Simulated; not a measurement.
## Charge state 0 of O_i (8-fold void) in SiO2 (P3_221)

One charge state (0) of a self-interstitial in SiO2 (P3_221), run in a cell of 72 host atoms with 1 O put in.

Program: an electronic-structure code. Level of theory: plane-wave PAW DFT, PBEsol, HSE06 and PBE0; relaxation and single points of a defect supercell. Results are calculated unless marked as measured.

## 1. The structure

The cell holds 73 atoms: 24 Si and 49 O. Cell: a = 9.896 Å, b = 9.896 Å, c = 10.882 Å, α = 90.0°, β = 90.0°, γ = 120.0°. It derives from SiO2 (space group P3_221). Nearest the centre at fractional (1.000, 0.174, 0.417): O73 at 0.00 Å, O53 at 2.28 Å, O4 at 2.28 Å, O59 at 2.28 Å, O7 at 2.28 Å, O15 at 2.39 Å, O45 at 2.39 Å, Si11 at 2.48 Å.

Coordinates:

```xyz
73
Lattice="9.8965 0.0000 0.0000 -4.9482 8.5706 0.0000 0.0000 0.0000 10.8825" Properties=species:S:1:pos:R:3 pbc="T T T"
Si   -1.1635    2.0152    1.8137
Si    1.3106    2.2701    0.0000
Si    2.3270    0.0000    3.6275
O    -1.0939    3.1405    2.9817
O     0.7926    3.6624    4.7954
O     0.3013    1.7677    1.1679
O     1.3802    1.1448    4.2733
O     2.7754    2.5176    0.6458
O     3.2668    0.6229    2.4595
Si   -1.1635    2.0152    7.2550
Si    1.3106    2.2701    5.4412
Si    2.3270    0.0000    9.0687
O    -1.0939    3.1405    8.4229
O     0.7926    3.6624   10.2367
O     0.3013    1.7677    6.6092
O     1.3802    1.1448    9.7145
O     2.7754    2.5176    6.0870
O     3.2668    0.6229    7.9008
Si   -3.6376    6.3005    1.8137
Si   -1.1635    6.5554    0.0000
Si   -0.1471    4.2853    3.6275
O    -3.5680    7.4258    2.9817
O    -1.6815    7.9477    4.7954
O    -2.1728    6.0530    1.1679
O    -1.0939    5.4301    4.2733
O     0.3013    6.8029    0.6458
O     0.7926    4.9082    2.4595
Si   -3.6376    6.3005    7.2550
Si   -1.1635    6.5554    5.4412
Si   -0.1471    4.2853    9.0687
O    -3.5680    7.4258    8.4229
O    -1.6815    7.9477   10.2367
O    -2.1728    6.0530    6.6092
O    -1.0939    5.4301    9.7145
O     0.3013    6.8029    6.0870
O     0.7926    4.9082    7.9008
Si    3.7848    2.0152    1.8137
Si    6.2589    2.2701    0.0000
Si    7.2752    0.0000    3.6275
O     3.8543    3.1405    2.9817
O     5.7409    3.6624    4.7954
O     5.2495    1.7677    1.1679
O     6.3284    1.1448    4.2733
O     7.7236    2.5176    0.6458
O     8.2150    0.6229    2.4595
Si    3.7848    2.0152    7.2550
Si    6.2589    2.2701    5.4412
Si    7.2752    0.0000    9.0687
O     3.8543    3.1405    8.4229
O     5.7409    3.6624   10.2367
O     5.2495    1.7677    6.6092
O     6.3284    1.1448    9.7145
O     7.7236    2.5176    6.0870
O     8.2150    0.6229    7.9008
Si    1.3106    6.3005    1.8137
Si    3.7848    6.5554    0.0000
Si    4.8011    4.2853    3.6275
O     1.3802    7.4258    2.9817
O     3.2668    7.9477    4.7954
O     2.7754    6.0530    1.1679
O     3.8543    5.4301    4.2733
O     5.2495    6.8029    0.6458
O     5.7409    4.9082    2.4595
Si    1.3106    6.3005    7.2550
Si    3.7848    6.5554    5.4412
Si    4.8011    4.2853    9.0687
O     1.3802    7.4258    8.4229
O     3.2668    7.9477   10.2367
O     2.7754    6.0530    6.6092
O     3.8543    5.4301    9.7145
O     5.2495    6.8029    6.0870
O     5.7409    4.9082    7.9008
O     9.0367    1.4892    4.5344
```

The host's dielectric constants go in as inputs: (2.49, 2.49, 2.52) for the electrons alone, (4.63, 4.63, 4.85) with the ions, from a response run on this crystal (DFPT, PBEsol) at that run's own cell.

The cell's shortest repeat is 9.9 Å.

## 2. Relaxation, PBEsol

Random displacements of about 0.05 Å break the site symmetry at the start, so that the relaxation can reach a distorted minimum if there is one. Forces are taken at one point at (¼, ¼, ¼).

q0.relax/input.yaml

```yaml
crystal:
  lattice:
    - [4.94823701, 0.0, 0.0]
    - [-2.4741185, 4.28529895, 0.0]
    - [0.0, 0.0, 5.44124108]
  atoms:
    - { symbol: Si, position: [0.0, 0.470263, 0.333333] }
    - { symbol: Si, position: [0.529737, 0.529737, 0.0] }
    - { symbol: Si, position: [0.470263, 0.0, 0.666667] }
    - { symbol: O, position: [0.145358, 0.732865, 0.547981] }
    - { symbol: O, position: [0.587508, 0.854642, 0.881314] }
    - { symbol: O, position: [0.267135, 0.412492, 0.214648] }
    - { symbol: O, position: [0.412492, 0.267135, 0.785352] }
    - { symbol: O, position: [0.854642, 0.587508, 0.118686] }
    - { symbol: O, position: [0.732865, 0.145358, 0.452019] }
  supercell: [2, 2, 2]
  defects:
    - { interstitial: { symbol: O, position: [1.0, 0.173757, 0.416667] } }
basis:
  ecutwfc: 420
  xc_grid: 2
hamiltonian:
  xc: pbesol
  pseudopotentials: { kind: paw, paw: { folder: soft_1 }, xc_functional: pbe }
kpoints:
  mp_grid: { grid: [1, 1, 1], shift: [0.25, 0.25, 0.25] }
scf:
  occupations: { method: fixed }
  max_iter: 80
output:
  forces: true
  charged_corrections:
    epsilon: [2.49, 2.49, 2.52]
    static_epsilon: [4.63, 4.63, 4.85]
    defect_position: [1.0, 0.17373, 0.416667]
relax:
  f_tol: 0.02
  max_steps: 60
  random_displacement: { amplitude: 0.05, seed: 795 }
checkpoint:
  write: "../q0.relax.run"
  compress: false
  write_wavefunctions: true
  write_every: 100000
```

On the command line:

```console
dft run input.yaml --threads 8 --pin off --max-ram 18841MiB --backend cpu --events-out ev --progress --plain --runs-dir out
```

Numbers of over 12 decimals in the logs are rounded to 6 here.

Output:

```text
[... repeated set-up lines and file paths are left out, and long positions are rounded to six places ...]
Engine: dft, aarch64-unknown-linux-gnu
Pseudopotentials: kind: paw
Pseudopotential: Si, paw, valence charge 4, recommended cutoff 420 eV (normal), soft_1/Si.paw
Pseudopotential: O, paw, valence charge 6, recommended cutoff 420 eV (normal), soft_1/O.paw
Functional definition: PBEsol
  exchange = pbesol_x
  correlation = pbesol_c
Crystal: 73 atoms, lattice volume = 923.038 Å³
Basis set: ecut = 420 eV, 18049 PW (Γ), exchange–correlation on 144×144×150 points (8 copies of the dense FFT grid, shifted against one another)
Bands: 268, of which v1, the nominal top of the filled ones, is band 195 counted from 1 (194 counted from 0)
Symmetry: 1 space group operations
k-points: 1
Non-local potential: Si, projectors of the file, l = 0: 2, l = 1: 2, l = 2: 1
Non-local potential: O, projectors of the file, l = 0: 2, l = 1: 2, l = 2: 1
PAW form: soft (Blöchl's): semilocal exchange-correlation on the pseudo side does not see the compensation charge
PAW frozen core: Si, regenerated for the run's functional, and the local potential with it (the file was generated under x = pbe(κ = 0.804, μ = 0.219515), c = pbe(β = 0.066725))
PAW frozen core: O, regenerated for the run's functional, and the local potential with it (the file was generated under x = pbe(κ = 0.804, μ = 0.219515), c = pbe(β = 0.066725))
PAW one-centre angular grid: Si, 110 points (default); XC on 64 Gauss nodes
PAW one-centre angular grid: O, 110 points (default); XC on 64 Gauss nodes
Initial density: superposition of atomic densities (chi_scale 0.1, normalization cell, long waves kept (reshape's long-wave potential 0.19 eV rms))
Initial wavefunctions: pseudopotential atomic-orbital guess
Functional: x = pbesol(κ = 0.804, μ = 0.123457), c = pbesol(β = 0.046)
SCF iter   1: F=—  HF=-42505.767676 eV  |F-HF|=—  |Δ(HF+E_count)|=         —  Δρ=1.27e-1  dr2=1.32e2  ethr=3.10e-3  ⟨swp⟩=5.0  Hψ=873  notcnv=0  defer=68
preconditioner: auto → Resta (q_TF=auto, 2.363 Å⁻¹)  ε∞=2.9  [insulator: Δε(μ)=0.179 eV  Ē_g=17.733 eV  n_scr=212 (ndim 8)  ℏωp=24.1 eV  f_vac=0.006  ε∞_Penn≈2.9]
SCF iter   2: F=—  HF=-42471.174510 eV  |F-HF|=—  |Δ(HF+E_count)|=    3.46e1  Δρ=5.56e-2  dr2=1.16e1  ethr=3.10e-3  ⟨swp⟩=4.0  Hψ=625  notcnv=0  defer=71
SCF iter   3: F=—  HF=-42470.253119 eV  |F-HF|=—  |Δ(HF+E_count)|=   9.21e-1  Δρ=3.58e-2  dr2=5.57e0  ethr=2.99e-3  ⟨swp⟩=3.0  Hψ=426  notcnv=0  defer=71
SCF iter   4: F=—  HF=-42469.812821 eV  |F-HF|=—  |Δ(HF+E_count)|=   4.40e-1  Δρ=3.35e-2  dr2=3.99e0  ethr=1.43e-3  ⟨swp⟩=2.0  Hψ=425  notcnv=0  defer=71
SCF iter   5: F=—  HF=-42469.973246 eV  |F-HF|=—  |Δ(HF+E_count)|=   1.60e-1  Δρ=3.30e-2  dr2=3.84e0  ethr=1.02e-3  ⟨swp⟩=2.0  Hψ=349  notcnv=0  defer=71
SCF iter   6: F=—  HF=-42469.659506 eV  |F-HF|=—  |Δ(HF+E_count)|=   3.14e-1  Δρ=2.19e-2  dr2=1.62e0  ethr=9.85e-4  ⟨swp⟩=2.0  Hψ=424  notcnv=0  defer=69
SCF iter   7: F=—  HF=-42469.610151 eV  |F-HF|=—  |Δ(HF+E_count)|=   4.94e-2  Δρ=2.96e-2  dr2=2.79e0  ethr=4.15e-4  ⟨swp⟩=2.0  Hψ=201  notcnv=0  defer=68
SCF iter   8: F=—  HF=-42469.543749 eV  |F-HF|=—  |Δ(HF+E_count)|=   6.64e-2  Δρ=2.67e-2  dr2=2.25e0  ethr=4.15e-4  ⟨swp⟩=1.0  Hψ=200  notcnv=0  defer=68
SCF iter   9: F=—  HF=-42469.626570 eV  |F-HF|=—  |Δ(HF+E_count)|=   8.28e-2  Δρ=2.68e-2  dr2=2.03e0  ethr=4.15e-4  ⟨swp⟩=2.0  Hψ=201  notcnv=0  defer=68
[...]
SCF iter  74: F=—  HF=-42469.517499 eV  |F-HF|=—  |Δ(HF+E_count)|=   1.35e-4  Δρ=4.59e-3  dr2=6.33e-2  ethr=1.57e-5  ⟨swp⟩=1.0  Hψ=200  notcnv=0  defer=68
SCF iter  75: F=—  HF=-42469.517781 eV  |F-HF|=—  |Δ(HF+E_count)|=   2.82e-4  Δρ=5.04e-3  dr2=7.73e-2  ethr=1.57e-5  ⟨swp⟩=1.0  Hψ=200  notcnv=0  defer=68
SCF iter  76: F=—  HF=-42469.517844 eV  |F-HF|=—  |Δ(HF+E_count)|=   6.28e-5  Δρ=6.49e-3  dr2=1.32e-1  ethr=1.57e-5  ⟨swp⟩=1.0  Hψ=200  notcnv=0  defer=68
SCF iter  77: F=—  HF=-42469.517283 eV  |F-HF|=—  |Δ(HF+E_count)|=   5.62e-4  Δρ=6.32e-3  dr2=1.17e-1  ethr=1.57e-5  ⟨swp⟩=1.0  Hψ=200  notcnv=0  defer=68
SCF iter  78: F=—  HF=-42469.516319 eV  |F-HF|=—  |Δ(HF+E_count)|=   9.63e-4  Δρ=3.07e-3  dr2=2.75e-2  ethr=1.57e-5  ⟨swp⟩=1.0  Hψ=472  notcnv=0
SCF iter  79: F=—  HF=-42469.516486 eV  |F-HF|=—  |Δ(HF+E_count)|=   1.66e-4  Δρ=5.27e-3  dr2=8.64e-2  ethr=7.05e-6  ⟨swp⟩=1.0  Hψ=472  notcnv=0  recentre
SCF iter  80: F=—  HF=-42469.516437 eV  |F-HF|=—  |Δ(HF+E_count)|=   4.91e-5  Δρ=5.00e-3  dr2=7.94e-2  ethr=7.05e-6  ⟨swp⟩=1.0  Hψ=472  notcnv=0
Error: did not converge after 80 iterations: dr2 = 7.94e-2 (threshold 1.00e-5), under the density mixer `msr1`, which `scf.mixing.algorithm: auto` chose by the deck's other keys (type `scf.mixing.algorithm: msr1` to keep it); [...]
```

It took 24 s on 8 threads of Arm Neoverse V2, shared host; peak memory 1.4 GiB.

Residual by cycle:

cycle, log10 residual and a bar from the least value:
```
        1        2.1 ##############################
        8        0.4 ##############
       15        0.2 ############
       23        0.0 ##########
       30        0.4 ##############
       37        0.0 ##########
       44       -0.8 ###
       51        0.4 ##############
       58        0.1 ############
       66       -0.3 ########
       73       -1.0 #
       80       -1.1
```

No converged result was reached; the numbers in the log don't describe the system.

After 80 cycles the residual stands at 0.079, against 1.6 at cycle 41 and a least value of 0.027. The cap of 80 cycles in the input ended the loop.

The program's message: “Error: did not converge after 80 iterations: dr2 = 7.94e-2 (threshold 1.00e-5), under the density mixer `msr1`, which `scf.mixing.algorithm: auto` chose by the deck's other keys (type `scf.mixing.algo …”

(Part 1 of 4 ends here.)

[Logs are printed without paths, hosts, clocks, repeated set-up lines and the standing remarks that a program may print on its own settings, such as how far it seeks lower states.]

[Hosts, paths, dates, database ids (printed as entryN), source tags and the programs' standing remarks are cut or masked in the printed files.]

[A defect's name tells the site on which it was built; relaxed atoms can leave that site.]

[For some hosts the program warned that the k-mesh of the response run may be too coarse for force constants and the static dielectric constant; such warnings are not shown here.]
